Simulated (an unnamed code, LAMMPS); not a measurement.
## Neighbourhoods of single atoms in Li+ BF4- in ethylene carbonate and dimethyl sulfoxide and propylene carbonate at 380 K (188 atoms)

Density of this cell: 1.24 g/cm³. The cell holds 188 atoms: 44 C, 34 O, 76 H, 4 S, 5 B, 20 F and 5 Li. Its edges and angles: a = 13.287 Å, b = 13.287 Å, c = 13.287 Å, α = 90.0°, β = 90.0°, γ = 90.0°. 4 ethylene carbonate, 4 dimethyl sulfoxide, 6 propylene carbonate, 5 Li+, 5 BF4- placed at random, at 1.24 g/cm³; overlaps pushed apart, then 10 ps at 550 K with stiff harmonic cages for PF6 and BF4 with UFF radii; Joung-Cheatham ions (J. Phys. Chem. B 112, 9020 (2008)); MMFF94 bonds, angles, torsions, charges and radii (Halgren, J. Comput. Chem. 17, 490 (1996)) in harmonic and 12-6 forms; charges of ions scaled by 0.8. Snapshot after 30 ps at 380 K and fixed volume.

Method: Kohn-Sham DFT, PBE+D3(BJ), PAW (set soft_2), plane waves (unnamed code; cutoff 420 eV, Γ point, fixed occupations), at the geometry as built.

The whole cell was solved; only parts of it are printed.

The surroundings of C113, which bears the longest force, nearest first, numbered as they follow in the input and with coordinates relative to it.

```csv
atom,x,y,z,distance (Å),intrinsic-atomic-orbital charge (e),Fx,Fy,Fz (eV/Å)
C113,0.00,0.00,0.00,0.00,-0.12,-4.15,2.50,-3.49
H117,-0.41,1.07,0.00,1.14,0.21,0.60,-1.22,1.03
H118,-0.82,-0.60,-0.58,1.16,0.16,0.29,0.43,1.92
C112,0.69,-0.68,1.07,1.44,-0.15,-1.17,-0.78,1.99
O114,0.91,0.00,-1.12,1.45,-0.33,1.53,-0.52,0.44
H115,-0.01,-1.26,1.71,2.13,0.23,0.32,0.50,-0.03
C110,1.48,-1.21,-0.94,2.13,0.66,1.35,-1.45,-2.56
H116,1.28,-0.03,1.71,2.14,0.21,0.55,0.10,0.11
O111,1.43,-1.64,0.34,2.21,-0.32,0.92,-0.28,-1.24
O109,1.93,-1.86,-1.90,3.29,-0.51,-0.14,0.68,2.40
H105,2.67,2.24,0.31,3.50,0.21,-0.66,-0.44,-0.10
F175,-1.35,1.86,2.66,3.52,-0.46,0.20,0.30,0.66
F178,0.83,2.45,2.48,3.59,-0.43,1.69,-0.27,-1.03
H12,-0.43,1.12,-3.38,3.59,0.22,1.60,-0.55,0.89
H9,-1.01,3.10,-1.54,3.60,0.17,0.39,-0.56,0.19
F168,-0.36,-1.59,-3.40,3.77,-0.46,-1.28,1.01,1.09
B174,-0.38,2.88,2.95,4.14,0.85,-1.45,-0.90,-1.13
H34,-2.06,-3.69,-0.81,4.30,0.20,-0.07,0.50,-0.19
C3,-1.19,1.42,-4.03,4.44,-0.15,-1.76,0.24,0.56
C1,-1.20,3.50,-2.52,4.48,-0.57,0.20,-1.40,-1.68
O122,1.24,-1.83,3.95,4.53,-0.95,0.13,0.18,-0.11
H11,-2.81,2.03,-2.95,4.55,0.19,-0.36,0.76,0.06
C102,3.43,2.99,0.14,4.55,-0.15,-1.22,-0.72,1.12
Li187,1.56,-2.06,-3.75,4.56,0.76,0.12,0.10,0.16
H48,4.59,0.31,0.26,4.61,0.20,-1.27,1.83,0.72
H13,-1.86,0.60,-4.21,4.64,0.19,-0.12,-0.93,-0.59
F177,-0.86,4.02,2.21,4.67,-0.45,0.29,0.35,0.55
C2,-1.99,2.53,-3.49,4.74,0.05,-0.53,0.95,4.97
H49,4.58,-1.18,-0.49,4.76,0.19,-0.19,-0.51,-0.48
H10,-0.30,3.85,-3.07,4.94,0.18,0.18,-0.27,0.35
H125,0.99,1.00,4.74,4.94,0.20,-0.12,-0.35,0.14
O79,2.47,-0.39,-4.28,4.96,-0.49,1.17,-0.01,0.33
O101,3.41,3.51,-1.17,5.03,-0.32,0.19,1.63,-0.06
H106,4.39,2.53,0.14,5.06,0.19,1.12,-0.47,1.30
H96,0.60,5.02,-0.75,5.11,0.17,0.10,-0.65,0.58
C40,5.09,-0.60,0.27,5.13,-0.56,0.03,-1.34,-0.76
H155,-0.02,-4.02,3.21,5.14,0.20,-0.46,-0.31,0.81
B164,-0.77,-2.23,-4.61,5.18,0.84,-0.32,-0.01,1.46
H108,2.24,4.52,1.16,5.18,0.20,-2.47,0.68,-0.10
H95,-0.83,5.12,0.36,5.20,0.22,0.59,0.38,0.15
H38,-3.79,-2.86,-2.25,5.25,0.18,-0.95,-0.99,-0.30
H8,-1.79,4.34,-2.36,5.25,0.22,-1.21,1.46,0.16
O81,4.33,0.21,-3.08,5.32,-0.31,-0.82,-0.72,-0.27
C27,-2.79,-4.48,-0.68,5.32,-0.56,-0.39,-1.01,0.99
H47,5.06,-1.15,1.20,5.32,0.19,-0.32,0.00,0.38
F176,-0.19,3.14,4.30,5.33,-0.42,-0.87,0.65,0.57
```

A closer look about S120, one of the 4 S atoms: 22 atoms, nearest first, numbered in the order of the input, with positions taken from that point.

```csv
atom,x,y,z,distance (Å),intrinsic-atomic-orbital charge (e),Fx,Fy,Fz (eV/Å)
S120,0.00,0.00,0.00,0.00,1.15,-1.21,-0.08,-0.21
O122,-0.20,-0.50,-1.42,1.52,-0.95,0.13,0.18,-0.11
C121,1.68,0.51,0.17,1.76,-0.68,2.27,-0.14,-1.04
C119,-0.69,1.67,0.22,1.82,-0.70,-0.65,-0.23,-1.30
H128,2.14,-0.23,0.85,2.32,0.20,0.21,0.37,-0.58
H123,-0.25,2.07,1.09,2.36,0.22,0.70,0.44,1.26
H127,1.73,1.49,0.65,2.38,0.20,0.10,0.00,-0.05
H124,-1.76,1.63,0.41,2.44,0.21,-0.18,-0.17,-0.34
H126,2.23,0.55,-0.88,2.45,0.17,-1.06,-0.18,1.83
H125,-0.45,2.34,-0.64,2.46,0.20,-0.12,-0.35,0.14
F166,-0.97,-0.74,2.65,2.92,-0.43,-0.37,-0.55,-2.18
H154,-1.22,-3.16,-0.47,3.42,0.22,0.49,-0.27,0.48
H65,1.84,-1.75,-2.33,3.44,0.19,0.66,0.08,-0.29
H155,-1.47,-2.68,-2.17,3.75,0.20,-0.46,-0.31,0.81
H63,1.97,-3.26,-0.76,3.89,0.17,0.82,-0.34,-0.47
H116,-0.16,1.30,-3.66,3.89,0.21,0.55,0.10,0.11
O79,1.03,0.94,3.63,3.89,-0.49,1.17,-0.01,0.33
C149,-1.94,-3.16,-1.27,3.92,-0.70,0.64,0.27,-1.65
H115,-1.45,0.08,-3.66,3.94,0.23,0.32,0.50,-0.03
S150,-3.24,-2.12,-0.73,3.95,1.18,-0.41,0.36,1.71
H148,2.67,-2.07,2.25,4.06,0.19,-0.36,-0.18,-0.24
B164,-2.21,-0.90,3.30,4.07,0.84,-0.32,-0.01,1.46
```

The surroundings of F173, picked at random, nearest first, numbered as they follow in the input and with coordinates relative to it.

```
 atom      x      y      z  distance (Å)  intrinsic-atomic-orbital charge (e)     Fx     Fy  Fz (eV/Å)
 F173   0.00   0.00   0.00          0.00                                -0.44  -1.78   1.33       1.95
 B169   1.07  -0.82  -0.28          1.38                                 0.85   0.81  -0.64      -1.00
Li185  -0.90   1.35  -1.03          1.93                                 0.76  -0.24  -0.55      -0.10
 F171   0.82  -1.06  -1.63          2.11                                -0.45   0.89  -0.67      -1.43
 F172   2.27  -0.12  -0.03          2.27                                -0.43  -0.33  -0.35       0.19
 F170   1.03  -2.07   0.38          2.35                                -0.44   0.06   0.34       0.46
  H23   0.09   1.99   2.00          2.82                                 0.19   0.86   0.06       1.24
  O32  -0.24   2.94  -0.40          2.98                                -0.53   1.77   1.45      -0.07
  H85  -1.22  -2.60  -0.84          2.99                                 0.19   0.08  -0.19      -0.53
  O99  -2.71   1.26  -0.21          2.99                                -0.50  -0.02  -1.04       2.47
 C100  -3.04   0.59   0.79          3.20                                 0.65  -0.18   2.59      -4.10
 O132  -1.00   1.05  -2.94          3.28                                -0.94  -0.06  -0.32      -0.11
  H25   0.87   0.00   3.33          3.44                                 0.21   0.37  -0.40      -0.08
 H106  -2.66  -1.60   1.88          3.63                                 0.19   1.12  -0.47       1.30
  H24   2.52   1.73   1.99          3.65                                 0.20   0.57  -0.36      -0.19
  C31   0.80   3.61  -0.48          3.73                                 0.66  -0.58  -1.57      -0.03
  O33   2.07   3.09  -0.29          3.73                                -0.31  -2.00  -0.53       0.59
 O101  -3.64  -0.62   0.58          3.73                                -0.32   0.19   1.63      -0.06
  H87  -1.76  -1.33  -3.06          3.77                                 0.20  -1.34  -0.49       0.42
  H50  -0.44  -3.66   0.81          3.78                                 0.19   0.08  -0.89       1.50
  C14   0.75   2.43   2.82          3.80                                -0.52  -0.75   0.75       0.25
 O104  -3.05   1.04   2.08          3.84                                -0.30   0.70   0.64      -2.13
  C82  -1.72  -2.98  -1.75          3.86                                -0.13   2.19   1.07       2.38
  H88  -3.11  -1.41  -1.82          3.87                                 0.19  -0.86   1.36       0.94
  H26   2.61  -0.42   2.97          3.98                                 0.18  -0.31   0.31       1.02
  C15   2.08   1.67   2.98          4.00                                 0.04  -1.36   0.91      -2.00
  C16   1.92   0.29   3.51          4.01                                -0.14  -2.11  -1.88      -2.79
  C83  -2.50  -1.97  -2.47          4.03                                -0.14   3.66   1.89      -0.80
  H11   3.44  -2.10  -1.20          4.20                                 0.19  -0.36   0.76       0.06
 C102  -3.62  -1.14   1.89          4.24                                -0.15  -1.22  -0.72       1.12
 H138   1.97   1.67  -3.52          4.37                                 0.22   0.76  -0.13       0.90
  H86  -1.05  -3.48  -2.43          4.37                                 0.20   0.78  -0.39      -0.27
 S130  -0.33   2.06  -3.85          4.37                                 1.18   2.09   0.96       1.99
  H22   0.86   3.49   2.49          4.38                                 0.17   0.46  -0.43       0.19
```

Length of the force by element:

| element | coordination | atoms | mean length of the force (eV/Å) | spread | least | most |
| --- | --- | --- | --- | --- | --- | --- |
| B | all | 5 | 1.87 | 0.513 | 1.44 | 2.80 |
| C | all | 44 | 2.44 | 1.18 | 0.529 | 5.97 |
| F | all | 20 | 1.27 | 0.646 | 0.523 | 2.95 |
| H | all | 76 | 1.04 | 0.558 | 0.111 | 2.57 |
| Li | all | 5 | 0.549 | 0.258 | 0.223 | 0.995 |
| O | all | 34 | 1.73 | 1.02 | 0.215 | 4.85 |
| S | all | 4 | 2.64 | 1.25 | 1.23 | 4.48 |

Intrinsic-atomic-orbital charges by element:

```
element  coordination  atoms  mean charge (e)  spread   least    most
      B           all      5            0.855  0.0102   0.840   0.870
      C           all     44          -0.0896   0.477  -0.724   0.675
      F           all     20           -0.440    0.02  -0.467  -0.386
      H           all     76            0.197  0.0165   0.160   0.232
     Li           all      5            0.775  0.0153   0.757   0.796
      O           all     34           -0.445   0.204  -0.980  -0.283
      S           all      4             1.18  0.0187    1.15    1.20
```

The force components of 1.1 eV/Å r.m.s. hold both thermal displacement and the mismatch between the potential that made the cell and DFT, above all in bond lengths inside molecules. The network of contacts between molecules at the start is that of the classical potential that made the cell, and needn't be the one that DFT or experiment would give. The density was typed from a rule of thumb and may lie off the real one at this temperature. Only the Γ point is sampled, in a cell whose shortest periodic width is 13 Å.

Measured cost: 14 s on 8 threads of Intel Xeon Platinum 8559C (Emerald Rapids), shared host (unnamed code, SCF and DOS, PBE+D3(BJ), Li5B5H76C44S4O34F20, 188 atoms, k-mesh 1×1×1, cutoff 420 eV).

[Logs are printed without paths, hosts, clocks, repeated set-up lines and the standing remarks that a program may print on its own settings, such as how far it seeks lower states.]

[Hosts, paths, dates, database ids (printed as entryN), source tags and the programs' standing remarks are cut or masked in the printed files.]

[The MMFF94 radii named for the starting cell were scaled by 0.96; in molecules described by MMFF94, hydrogen bound to N, O or S took a small fixed 12-6 site in their place.]
